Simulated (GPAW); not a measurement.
# Quasiparticle gap of NiO2 (P-3m1) in GPAW

Aim: the G0W0 gap of NiO2 (P-3m1) on LDA, step by step.

Main program and level: GPAW 26.7.0; LDA and many-body steps on it, plane waves.

### Step 1. Set-up

The structure is trigonal, space group P-3m1 (No. 164). The conventional cell has a = 2.799 Å, b = 2.799 Å, c = 4.618 Å, α = 90.00°, β = 90.00°, γ = 120.00°. Nearest to Ni lie 6 O at 1.88 Å. O has 3 Ni at 1.88 Å nearest. Farther neighbours and most contacts between anions are not listed.

The cell and positions are those that the Materials Project relaxed with its own functionals (PBE, PBE+U or r2SCAN), kept fixed.

### Step 2. Ground state

This step: GPAW 26.7.0; DFT, LDA, plane waves, PAW.

The ground-state density comes first.

run.py

```python
import json
import numpy as np
from gpaw.mpi import world
from ase import Atoms
from gpaw import GPAW, PW, FermiDirac

atoms = Atoms(['Ni', 'O', 'O'],
    cell=[[2.7987818650, 0.0000000000, 0.0000000000],
      [-1.3993909325, 2.4238161948, 0.0000000000],
      [0.0000000000, 0.0000000000, 4.6182730000]],
    scaled_positions=[[0.0000000000, 0.0000000000, 0.5000000000],
      [0.6666666667, 0.3333333333, 0.7060390000],
      [0.3333333333, 0.6666666667, 0.2939610000]],
    pbc=(True, True, True))
calc = GPAW(mode=PW(600),
    xc='LDA',
    kpts={'size': (9, 9, 6), 'gamma': True},
    occupations=FermiDirac(0.001),
    nbands=-7,
    convergence={'density': 1e-6, 'bands': -3},
    maxiter=100,
    txt='gs.txt')
atoms.calc = calc
res = {'energy': atoms.get_potential_energy()}
kpts = calc.get_ibz_k_points()
res['kpts'] = kpts
res['eigenvalues'] = [calc.get_eigenvalues(kpt=k) for k in range(len(kpts))]
res['n_electrons'] = calc.get_number_of_electrons()
calc.write('gs.gpw')

if world.rank == 0:
    with open('result.json', 'w') as f:
        json.dump(res, f, default=lambda x: x.tolist())
```

Run with:

```sh
$ mpirun -n 4 gpaw python run.py
```

Numbers of over 12 decimals in the logs are rounded to 6 here.

Output:

```text
__  _  _
 | _ |_)|_||  |
 |__||  | ||/\| - 26.7.0

Input parameters:
  mode=PW(ecut=600.0),
  convergence={'density': 1e-06, 'bands': -3},
  kpts=MonkhorstPack(size=(9, 9, 6), gamma=True),
  maxiter=100,
  nbands=-7,
  occupations=Occupations(name='fermi-dirac', width=0.001, fixmagmom=False),
  xc=XC(name='LDA')
  [... matrices ...]
Diagonalizing LCAO Hamiltonian
Converting LCAO to pw mode

           O
       Ni
        O

Atoms  # Å, Bohr magnetons
|   | symbol |         x |        y |        z |    initial magnetic moments |
| 0 |     Ni |  0.000000 | 0.000000 | 2.309137 | ( 0.0000,  0.0000,  0.0000) |
| 1 |      O |  1.399391 | 0.807939 | 3.260681 | ( 0.0000,  0.0000,  0.0000) |
| 2 |      O | -0.000000 | 1.615877 | 1.357592 | ( 0.0000,  0.0000,  0.0000) |

Unit cell  # Å
| periodic |         x |        y |        z |  lengths |     angles |
|      yes |  2.798782 | 0.000000 | 0.000000 | 2.798782 |  90.000000 |
|      yes | -1.399391 | 2.423816 | 0.000000 | 2.798782 |  90.000000 |
|      yes |  0.000000 | 0.000000 | 4.618273 | 4.618273 | 120.000000 |

Number of symmetries: 12
Symmetry operations  # r_c * U_cc + t_c -> r_c
|    | kind |            matrix            |
|  0 |  σ   |  1, 1, 0,  0,-1, 0,  0, 0, 1 |
|  1 |  S6  |  1, 1, 0, -1, 0, 0,  0, 0,-1 |
|  2 |  E   |  1, 0, 0,  0, 1, 0,  0, 0, 1 |
|  3 |  C2  |  1, 0, 0, -1,-1, 0,  0, 0,-1 |
|  4 |  C2  |  0, 1, 0,  1, 0, 0,  0, 0,-1 |
|  5 |  C3  |  0, 1, 0, -1,-1, 0,  0, 0, 1 |
|  6 |  S6  |  0,-1, 0,  1, 1, 0,  0, 0,-1 |
|  7 |  σ   |  0,-1, 0, -1, 0, 0,  0, 0, 1 |
|  8 |  σ   | -1, 0, 0,  1, 1, 0,  0, 0, 1 |
|  9 |  i   | -1, 0, 0,  0,-1, 0,  0, 0,-1 |
| 10 |  C3  | -1,-1, 0,  1, 0, 0,  0, 0, 1 |
| 11 |  C2  | -1,-1, 0,  0, 1, 0,  0, 0,-1 |

BZ-sampling:
  Number of BZ points: 486
  Number of IBZ points: 62

  Monkhorst-Pack size: [9, 9, 6]
  Monkhorst-Pack shift: [0.0, 0.0, 0.083333]

K-points  # in reciprocal-cell coordinates
|     |                                coordinates |     weight |
|   0 | (  0.00000000,   0.00000000,   0.00000000) | 0.00205761 |
|   1 | (  0.00000000,   0.00000000,   0.16666667) | 0.00411523 |
|   2 | (  0.00000000,   0.00000000,   0.33333333) | 0.00411523 |
|   3 | (  0.00000000,   0.00000000,   0.50000000) | 0.00205761 |
|   4 | (  0.11111111,   0.00000000,  -0.33333333) | 0.01234568 |
|   5 | (  0.11111111,   0.00000000,  -0.16666667) | 0.01234568 |
|   6 | (  0.11111111,   0.00000000,   0.00000000) | 0.01234568 |
|   7 | (  0.11111111,   0.00000000,   0.16666667) | 0.01234568 |
|   8 | (  0.11111111,   0.00000000,   0.33333333) | 0.01234568 |
|   9 | (  0.11111111,   0.00000000,   0.50000000) | 0.01234568 |
| ... |                                            |            |
|  61 | (  0.44444444,   0.44444444,   0.50000000) | 0.01234568 |

Plane wave coefficients: 1075
Cutoff: 600.0 eV

Spin-components: 1 (collinear spins)
Bands:           21
Projectors:      16
Spin-degeneracy: 2
Datatype:        complex128

  Storage: CPU
  Wave functions: 22_394_400 bytes (5_598_600 per core)
  Projectors: 24_527_200 bytes (6_131_800 per core)
  [... matrices ...]
Parallelization:
  kpt:    4
  domain: 1
  band:   1

Density:
  Valence electrons: 28.0
  Components: 1
  Grid points: [16 16 27]
  Charge: 0.0  # |e|

Potential:
  Grid points: [16 16 27]

species:
  Ni:
    name:    Nickel
    Z:       28.0
    valence: 16
    core:    12
    charge:  0.0  # [|e|]
    compensation charges:
      type: gauss
      rc: 0.36  # [Å]
      lmax: 2
    cutoffs:
      filter: 2.14  # [Å]
      core: 1.98  # [Å]
    projectors
    | kind |    occ | energy [eV] | rcut [Å] |
    |   4s |  2.000 |      -5.858 |    1.164 |
    |   3p |  6.000 |     -71.266 |    1.207 |
    |   4p |  0.000 |      -1.338 |    1.207 |
    |   3d |  8.000 |      -9.141 |    1.138 |
    |    s |        |      21.353 |    1.164 |
    |    d |        |      18.071 |    1.138 |

    Using partial waves for Ni as LCAO basis

  O:
    name:    Oxygen
    Z:       8.0
    valence: 6
    core:    2
    charge:  0.0  # [|e|]
    compensation charges:
      type: gauss
      rc: 0.21  # [Å]
      lmax: 2
    cutoffs:
      filter: 1.17  # [Å]
      core: 0.83  # [Å]
    projectors
    | kind |    occ | energy [eV] | rcut [Å] |
    |   2s |  2.000 |     -23.752 |    0.688 |
    |   2p |  4.000 |      -9.195 |    0.598 |
    |    s |        |       3.459 |    0.688 |
    |    p |        |      18.016 |    0.598 |
    |    d |        |       0.000 |    0.619 |

    Using partial waves for O as LCAO basis

Reference energy: -45356.412007  # eV

eigensolver:
  PPCG
  Converge bands: -3
  niter=2

density mixing:
  MSR1-Mixer
  Pratt-step length: 0.05
  Maximum mixing coefficient: 0.75
  Old densities: 10
  SVD Regularization: 0.005
  Good broyden scale: 1.0
  Trust region scale: 1.0
  Backstep threshold: 4.0
  History deletion threshold: 6.0
  Fourier metric: weight=20.0, sigma=0.015

occupation numbers:
  Fermi-Dirac:
    width: 0.0010  # eV

poisson solver:
  ecut: 4800.0  # eV

xc functional:
  name: None

Initialization done in: 1.026 s

convergence criteria:
- Maximum integral of absolute [dens]ity change: 1e-06 electrons / valence electron
- Maximum [total energy] change in last 3 cyles: 0.0005 eV / valence electron
- Maximum integral of absolute [eigenst]ate change: 4e-08 eV^2 / valence electron
maximum number of iterations: 100

SCF iterations
|iter     |     time |      energy | eigst |  dens |
|iter:   1|  |  -23.690442 | +0.63 |       |
|iter:   2|  |  -22.932172 | -1.19 | -1.06 |
|iter:   3|  |  -22.394508 | -1.80 | -1.20 |
|iter:   4|  |  -22.306274 | -2.69 | -1.54 |
|iter:   5|  |  -22.235460 | -2.58 | -1.69 |
|iter:   6|  |  -22.227471 | -3.14 | -2.13 |
|iter:   7|  |  -22.227334c| -4.66 | -2.81 |
|iter:   8|  |  -22.227319c| -5.63 | -3.32 |
|iter:   9|  |  -22.227319c| -7.24 | -4.19 |
|iter:  10|  |  -22.227319c| -7.79c| -4.44 |
|iter:  11|  |  -22.227319c| -8.41c| -5.74 |
|iter:  12|  |  -22.227319c| -8.72c| -5.96 |
|iter:  13|  |  -22.227319c| -9.99c| -6.73c|

Converged in 13 steps
SCF loop duration: 4.854 s (0.373 s/step)
Energy contributions relative to reference atoms: (reference = -45356.412007)
  [... matrices ...]
Energy contributions:
  Kinetic:          13.275899
  Coulomb:         -14.031315
  Zero:              0.187769
  External:          0.000000
  Xc:              -21.659672
  Entropy:          -0.000000
  Spinorbit:         0.000000
  ----------------------------
  Free energy:     -22.227319
  Extrapolated:    -22.227319

dipole moment: (-2.959840, -5.126593, 0.000002)  # |e|*Ang

Fermi level: 3.312
Eigenvalues  # (at kpt = [0.000, 0.000, 0.000])
| band index |      eig [eV] | occ [0-2] |
|          0 |       -61.445 |     2.000 |
|        ... |               |           |
|          6 |        -2.734 |     2.000 |
|          7 |        -2.734 |     2.000 |
|          8 |         0.708 |     2.000 |
|          9 |         0.714 |     2.000 |
|         10 |         1.677 |     2.000 |
|         11 |         1.677 |     2.000 |
|         12 |         1.999 |     2.000 |
|         13 |         2.437 |     2.000 |
|         14 |         5.021 |     0.000 |
|         15 |         5.022 |     0.000 |
|         16 |        10.237 |     0.000 |
|         17 |        13.602 |     0.000 |
|         18 |        17.329 |     0.000 |
|         19 |        22.174 |     0.000 |
|         20 |        22.174 |     0.000 |

Gap: 0.956 eV
Transition (v -> c):
  (s=0, k=9, n=13, [0.11, 0.00, 0.50]) -> (s=0, k=30, n=14, [0.33, 0.00, 0.33])
Direct/indirect transitions are different
Direct gap: 1.120 eV
Transition at: (s=0, k=18, n=13, [0.22, 0.00, 0.33])
# Writing to gs.gpw (mode='')
  [... matrices ...]
```

It took 7.4 s on 4 MPI ranks of Arm Neoverse V2, shared host; peak memory 0.64 GiB.

This step gave:

```
total energy               : -22.23 eV
gap                        : 0.9559 eV
k of the valence top       : 0.1111, 0, 0.5
k of the conduction bottom : 0.3333, 0, 0.3333
least direct gap           : 1.120 eV
```

The gap is indirect, with the least direct gap 0.16 eV higher.

### Step 3. Bands along the symmetry lines

The cheap functional maps the bands first; the places of the edges decide which points the dearer methods must see.

run.py

```python
import json
import numpy as np
from gpaw.mpi import world
from gpaw import GPAW

path = [[0.000000, 0.000000, 0.000000],
    [0.062500, 0.000000, 0.000000],
    [0.125000, 0.000000, 0.000000],
    [0.187500, 0.000000, 0.000000],
    [0.250000, 0.000000, 0.000000],
    [0.312500, 0.000000, 0.000000],
    [0.375000, 0.000000, 0.000000],
    [0.437500, 0.000000, 0.000000],
    [0.500000, 0.000000, 0.000000],
    [0.479167, 0.041667, 0.000000],
    [0.458333, 0.083333, 0.000000],
    [0.437500, 0.125000, 0.000000],
    [0.416667, 0.166667, 0.000000],
    [0.395833, 0.208333, 0.000000],
    [0.375000, 0.250000, 0.000000],
    [0.354167, 0.291667, 0.000000],
    [0.333333, 0.333333, 0.000000],
    [0.291667, 0.291667, 0.000000],
    [0.250000, 0.250000, 0.000000],
    [0.208333, 0.208333, 0.000000],
    [0.166667, 0.166667, 0.000000],
    [0.125000, 0.125000, 0.000000],
    [0.083333, 0.083333, 0.000000],
    [0.041667, 0.041667, 0.000000],
    [0.000000, 0.000000, 0.000000],
    [0.000000, 0.000000, 0.062500],
    [0.000000, 0.000000, 0.125000],
    [0.000000, 0.000000, 0.187500],
    [0.000000, 0.000000, 0.250000],
    [0.000000, 0.000000, 0.312500],
    [0.000000, 0.000000, 0.375000],
    [0.000000, 0.000000, 0.437500],
    [0.000000, 0.000000, 0.500000],
    [0.062500, 0.000000, 0.500000],
    [0.125000, 0.000000, 0.500000],
    [0.187500, 0.000000, 0.500000],
    [0.250000, 0.000000, 0.500000],
    [0.312500, 0.000000, 0.500000],
    [0.375000, 0.000000, 0.500000],
    [0.437500, 0.000000, 0.500000],
    [0.500000, 0.000000, 0.500000],
    [0.479167, 0.041667, 0.500000],
    [0.458333, 0.083333, 0.500000],
    [0.437500, 0.125000, 0.500000],
    [0.416667, 0.166667, 0.500000],
    [0.395833, 0.208333, 0.500000],
    [0.375000, 0.250000, 0.500000],
    [0.354167, 0.291667, 0.500000],
    [0.333333, 0.333333, 0.500000],
    [0.291667, 0.291667, 0.500000],
    [0.250000, 0.250000, 0.500000],
    [0.208333, 0.208333, 0.500000],
    [0.166667, 0.166667, 0.500000],
    [0.125000, 0.125000, 0.500000],
    [0.083333, 0.083333, 0.500000],
    [0.041667, 0.041667, 0.500000],
    [0.000000, 0.000000, 0.500000],
    [0.500000, 0.000000, 0.500000],
    [0.500000, 0.000000, 0.437500],
    [0.500000, 0.000000, 0.375000],
    [0.500000, 0.000000, 0.312500],
    [0.500000, 0.000000, 0.250000],
    [0.500000, 0.000000, 0.187500],
    [0.500000, 0.000000, 0.125000],
    [0.500000, 0.000000, 0.062500],
    [0.500000, 0.000000, 0.000000],
    [0.333333, 0.333333, 0.500000],
    [0.333333, 0.333333, 0.437500],
    [0.333333, 0.333333, 0.375000],
    [0.333333, 0.333333, 0.312500],
    [0.333333, 0.333333, 0.250000],
    [0.333333, 0.333333, 0.187500],
    [0.333333, 0.333333, 0.125000],
    [0.333333, 0.333333, 0.062500],
    [0.333333, 0.333333, 0.000000]]
calc = GPAW('gs.gpw').fixed_density(kpts=path,
    symmetry='off',
    nbands=24,
    convergence={'bands': 20},
    txt='bands.txt')
res = {}
kpts = calc.get_ibz_k_points()
res['kpts'] = kpts
res['eigenvalues'] = [calc.get_eigenvalues(kpt=k) for k in range(len(kpts))]
res['n_electrons'] = calc.get_number_of_electrons()

if world.rank == 0:
    with open('result.json', 'w') as f:
        json.dump(res, f, default=lambda x: x.tolist())
```

Run with:

```sh
$ mpirun -n 4 gpaw python run.py
```

Output:

```text
Diagonalizing LCAO Hamiltonian
Converting LCAO to pw mode
convergence criteria:
- Maximum integral of absolute [eigenst]ate change: 4e-08 eV^2 / valence electron
maximum number of iterations: 100

SCF iterations
|iter     |     time |      energy | eigst |  dens |
|iter:   1|  |             | +1.43 |       |
|iter:   2|  |             | -0.24 |       |
|iter:   3|  |             | -1.39 |       |
|iter:   4|  |             | -3.16 |       |
|iter:   5|  |             | -4.27 |       |
|iter:   6|  |             | -6.03 |       |
|iter:   7|  |             | -7.20 |       |
|iter:   8|  |             | -8.10c|       |
SCF steps: 8
  __  _  _
 | _ |_)|_||  |
 |__||  | ||/\| - 26.7.0

Input parameters:
  mode=PW(ecut=600.0),
  convergence={'bands': 20},
  gpts=array([16, 16, 27]),
  kpts=KPoints(kpts=array([[0.      , 0.      , 0.      ],
         [0.0625  , 0.      , 0.      ],
         [0.125   , 0.      , 0.      ],
         [0.1875  , 0.      , 0.      ],
[...]
[0.479167, 0.041667, 0.      ],
         [0.458333, 0.083333, 0.      ],
[...]
[0.416667, 0.166667, 0.      ],
[...]
[0.5     , 0.      , 0.0625  ],
         [0.5     , 0.      , 0.      ],
[...]
[0.333333, 0.333333, 0.125   ],
         [0.333333, 0.333333, 0.0625  ],
         [0.333333, 0.333333, 0.      ]])),
  maxiter=100,
  nbands=24,
  occupations=Occupations(name='fermi-dirac', width=0.001, fixmagmom=False),
  parallel={},
  symmetry=Symmetry(point_group=False, time_reversal=False),
  xc=XC(name='LDA')
  [... matrices ...]
timing:  # [seconds]
  Total: 0.024  # ━━━━━━━━━━━━━━━━━━━━━━━━━━━━━━━━━━━━━━━━━━━━━━━━━━━━━━━━━━━
```

The job ended after 6.4 s (4 MPI ranks; peak memory 0.69 GiB; 25 s of CPU time).

This step gave:

- gap: 1.007 eV
- k of the valence top: 0.125, 0, 0.5
- k of the conduction bottom: 0.25, 0, 0.5
- least direct gap: 1.299 eV

The gap is 1.007 eV, +0.051 eV from the run before at this level.

The electronic bands at the labelled points (eV, zero at the top of the highest filled band):

```csv
point,band 11,band 12,band 13,band 14,band 15,band 16,band 17,band 18
Γ,-1.19,-1.19,-0.87,-0.43,2.16,2.16,7.37,10.74
halfway,-1.57,-0.88,-0.77,-0.48,1.19,1.95,9.60,13.01
M,-2.32,-1.73,-1.68,-1.03,1.53,2.11,12.11,12.98
halfway,-2.56,-1.69,-1.30,-0.67,1.42,1.60,13.03,13.26
K,-2.87,-1.82,-0.74,-0.74,1.25,1.25,13.55,14.49
halfway,-1.50,-1.34,-0.68,-0.31,1.40,1.50,10.21,13.74
Γ,-1.19,-1.19,-0.87,-0.43,2.16,2.16,7.37,10.74
halfway,-1.58,-1.21,-1.21,-0.19,2.18,2.18,8.08,10.53
A,-2.15,-1.23,-1.23,-0.11,2.20,2.20,9.52,9.56
halfway,-1.52,-1.14,-0.85,-0.32,1.01,1.92,10.67,11.50
L,-1.73,-1.71,-1.68,-1.11,1.53,2.02,11.34,12.50
halfway,-2.36,-1.70,-1.18,-0.82,1.57,1.70,12.15,13.27
H,-3.15,-1.80,-0.85,-0.84,1.55,1.55,13.16,14.41
halfway,-1.48,-1.31,-0.65,-0.48,1.08,1.67,11.02,12.02
A,-2.15,-1.23,-1.23,-0.11,2.20,2.20,9.52,9.56
jump to L,-1.73,-1.71,-1.68,-1.11,1.53,2.02,11.34,12.50
halfway,-2.03,-1.73,-1.67,-1.06,1.54,2.06,11.62,12.74
M,-2.32,-1.73,-1.68,-1.03,1.53,2.11,12.11,12.98
jump to H,-3.15,-1.80,-0.85,-0.84,1.55,1.55,13.16,14.41
halfway,-3.00,-1.81,-0.80,-0.79,1.40,1.40,13.36,14.53
K,-2.87,-1.82,-0.74,-0.74,1.25,1.25,13.55,14.49
```

### Step 4. Empty states on the mesh, 6×6×4 mesh, 60 bands

The sums over transitions need many empty states on a uniform mesh; this step solves for them.

run.py

```python
import json
import numpy as np
from gpaw.mpi import world
from gpaw import GPAW

calc = GPAW('gs.gpw').fixed_density(kpts={'size': (6, 6, 4), 'gamma': True},
    nbands=70,
    convergence={'bands': 60},
    txt='nscf.txt')
calc.write('full.gpw', mode='all')
res = {}
kpts = calc.get_ibz_k_points()
res['kpts'] = kpts
res['eigenvalues'] = [calc.get_eigenvalues(kpt=k) for k in range(len(kpts))]
res['n_electrons'] = calc.get_number_of_electrons()

if world.rank == 0:
    with open('result.json', 'w') as f:
        json.dump(res, f, default=lambda x: x.tolist())
```

Run with:

```sh
$ mpirun -n 4 gpaw python run.py
```

Output:

```text
Diagonalizing LCAO Hamiltonian
Converting LCAO to pw mode
convergence criteria:
- Maximum integral of absolute [eigenst]ate change: 4e-08 eV^2 / valence electron
maximum number of iterations: 100

SCF iterations
|iter     |     time |      energy | eigst |  dens |
|iter:   1|  |             | +3.92 |       |
|iter:   2|  |             | +2.57 |       |
|iter:   3|  |             | +1.10 |       |
[...]
|iter:  10|  |             | -6.68 |       |
|iter:  11|  |             | -7.11 |       |
|iter:  12|  |             | -7.54c|       |
SCF steps: 12
  __  _  _
 | _ |_)|_||  |
 |__||  | ||/\| - 26.7.0

Input parameters:
  mode=PW(ecut=600.0),
  convergence={'bands': 60},
  gpts=array([16, 16, 27]),
  kpts=MonkhorstPack(size=(6, 6, 4), gamma=True),
  maxiter=100,
  nbands=70,
  occupations=Occupations(name='fermi-dirac', width=0.001, fixmagmom=False),
  parallel={},
  xc=XC(name='LDA')
# Writing to full.gpw (mode='all')
  [... matrices ...]

timing:  # [seconds]
  Total: 0.030  # ━━━━━━━━━━━━━━━━━━━━━━━━━━━━━━━━━━━━━━━━━━━━━━━━━━━━━━━━━━━
```

Wall time 9.3 s (4 MPI ranks); peak memory 0.69 GiB.

This step gave:

```yaml
gap: 0.9972 eV
k_of_the_valence_top: 0.1667, 0, 0.5
k_of_the_conduction_bottom: 0.3333, 0, 0.25
least_direct_gap: 1.412 eV
k_points_computed: 24
lowest_point_of_the_top_converged_band_above_the_valence_top: 64.8519 eV
```

On this mesh the gap is 0.997 eV. The earlier step found 0.956 eV, so this mesh misses an edge.

[end of part 1 of 2]

[Paths, hosts, dates, memory and timing lines, banners, echoed tables and standing remarks are left out of the program output.]

[Logs are printed without paths, hosts, clocks, repeated set-up lines and the standing remarks that a program may print on its own settings, such as how far it seeks lower states.]

[Runs of the session that timed out or met a known fault of the program may be left out.]

[Hosts, paths, dates, database ids (printed as entryN), source tags and the programs' standing remarks are cut or masked in the printed files.]
